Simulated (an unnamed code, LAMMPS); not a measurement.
## Liquid ethylene carbonate at 313 K (110 atoms): a reference run and its variants

Density of this cell: 1.32 g/cm³. The cell holds 110 atoms: 33 O, 33 C and 44 H. Its edges and angles: a = 10.678 Å, b = 10.678 Å, c = 10.678 Å, α = 90.0°, β = 90.0°, γ = 90.0°. 11 ethylene carbonate placed at random, at 1.32 g/cm³; overlaps pushed apart, then 10 ps at 413 K with MMFF94 bonds, angles, torsions, charges and radii (Halgren, J. Comput. Chem. 17, 490 (1996)) in harmonic and 12-6 forms. Snapshot after 20 ps at 313 K and fixed volume.

Geometry: as built.

Reference run: Kohn-Sham DFT, PBE+D4, PAW (set soft_2), plane waves (unnamed code), cutoff 420 eV, Γ point, fixed occupations.

```
r.m.s. force component                           : 1.049 eV/Å
pressure                                         : 3.586 GPa
gap (highest filled to lowest empty level) : 5.282 eV
SCF cycles                                       : 10
time                                             : 29 s on 4 threads of Arm Neoverse N1, shared host
```

**Question.** The same geometry is run again with each of these changes. How far do the results move, and how long does each run take?
- functional r2SCAN+D4 (500 eV)
- cutoff 500 eV
- cutoff 250 eV
- k-mesh 2×2×2
- functional PBEsol+D4
- functional PBE0+D4
- rPW86 exchange with PBE correlation+rVV10
- crystal.symmetry.detect = false, scf.lower_state_search = "standard" and scf.occupations.method = "tetrahedron_uncorrected"

Each row is set against the plane-wave reference (Kohn-Sham DFT, PBE+D4, PAW (set soft_2), plane waves; r.m.s. force component 1.05 eV/Å). Energies are set beside the reference only for runs with its functional, potentials and electron count. The program adds a Pulay correction for the finite basis to its stress, so pressure follows the cutoff otherwise than in a code without one. Times are for 4 threads of Arm Neoverse N1, shared host. The reference's time includes ELF and grids, which some other runs skip.

```
                                                                                                                        run  Δ force, r.m.s. (meV/Å)  share of r.m.s. force (%)  Δ energy (meV/atom)  Δ pressure (GPa)  Δ gap (eV)  cycles     time  host memory (GiB)
                                                                                                                  reference                        -                          -                    -                 -           -      10     29 s                1.3
                                                                                              functional r2SCAN+D4 (500 eV)                      211                       20.1                    -             -2.23       0.578      11     77 s                3.0
                                                                                                              cutoff 500 eV                     4.28                      0.407                -3.26           -0.0149      1.0e-4      10     33 s                1.6
                                                                                                              cutoff 250 eV                      334                       31.9                  750              2.22     -0.0036      11     17 s               0.79
                                                                                                               k-mesh 2×2×2                     1.81                      0.172                0.123           -8.0e-4     -0.0322      10  3.6 min                6.6
                                                                                                       functional PBEsol+D4                      163                       15.5                    -             -1.04     -0.0049      10     28 s                1.3
                                                                                                         functional PBE0+D4                      369                       35.1                    -             -3.65        2.65      20  7.4 min                2.9
                                                                                  rPW86 exchange with PBE correlation+rVV10                      159                       15.1                    -             0.857      -0.139      11     42 s                1.6
crystal.symmetry.detect = false, scf.lower_state_search = "standard" and scf.occupations.method = "tetrahedron_uncorrected"                    0.001                     1.0e-4                    -                 0           0      10     28 s                1.3
```

Among the changes of functional, dispersion, potentials or spin set against this reference, functional PBE0+D4 moves the forces most, by 369 meV/Å r.m.s. (35 %). Among numerical settings the force difference runs from 0.001 meV/Å (crystal.symmetry.detect = false, scf.lower_state_search = "standard" and scf.occupations.method = "tetrahedron_uncorrected") to 334 meV/Å (cutoff 250 eV). The gap changes by +2.65 eV with PBE0 (besides, the parameters of the dispersion term change with the functional). 

[Logs are printed without paths, hosts, clocks, repeated set-up lines and the standing remarks that a program may print on its own settings, such as how far it seeks lower states.]

[Hosts, paths, dates, database ids (printed as entryN), source tags and the programs' standing remarks are cut or masked in the printed files.]

[The MMFF94 radii named for the starting cell were scaled by 0.96; in molecules described by MMFF94, hydrogen bound to N, O or S took a small fixed 12-6 site in their place.]
